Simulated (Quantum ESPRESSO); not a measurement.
# Ca2Si: pressure against volume, fitted and tested on a withheld row

System: Ca2Si, 2 Ca and 1 Si in the cell, space group Fm-3m. From the study “Ca2Si (Fm-3m): phonon frequency against volume, with a fit”.

Method: DFT LDA, scalar-relativistic, plane waves, PseudoDojo norm-conserving pseudopotentials (Quantum ESPRESSO 7.5). Settings shared by all rows: cutoff 79 Ry, 8×8×8 k-mesh, fixed occupations, SCF threshold 1.00e-12 Ry.

Each row is one run; the cell is scaled evenly and the fractional positions agree within 0.0002.

Computed values, one withheld (times on 4 MPI ranks of Arm Neoverse V2, shared host):

| volume (Å³/atom) | pressure (GPa) | time |
| --- | --- | --- |
| 26.857 | 2.915 | 25 s |
| 27.714 | ? | 25 s |
| 28.571 | -0.001 | 25 s |
| 29.428 | -1.170 | 27 s |
| 30.285 | -2.180 | 25 s |

Q: Fit the rows given and predict the pressure at volume = 27.714 Å³/atom.

**Law.** The bulk modulus is B = −dP/d ln V, and it changes with volume, so the pressure is fitted as a parabola in u = ln(V/28.571). In symbols, P = c0 + c1 u + c2 u², with pressure in GPa.

**Fit.** Least squares on 4 rows gives c0 = 0.0011974, c1 = -42.1109 and c2 = 80.5357.

| volume (Å³/atom) | u | computed | fit | computed − fit |
| --- | --- | --- | --- | --- |
| 26.857 | -0.061866 | 2.915 | 2.9147 | 0.0003 |
| 28.571 | 0 | -0.001 | 0.0012 | -0.0022 |
| 29.428 | 0.029554 | -1.170 | -1.1730 | 0.0030 |
| 30.285 | 0.05826 | -2.180 | -2.1788 | -0.0012 |

At V = 28.571, where u = 0, the slope gives B = −dP/d ln V = 42.1 GPa. The fit crosses zero pressure at u = 2.8e-5, V = 28.57 Å³/atom.

**Prediction.** At volume = 27.714 Å³/atom, u = -0.030455, so the law predicts 1.3584 GPa. The computed value is 1.351 GPa, 0.0074 below the prediction (0.5 % of it). The row lies between fitted rows, so this is an interpolation.

[Hosts, paths, dates, database ids (printed as entryN), source tags and the programs' standing remarks are cut or masked in the printed files.]
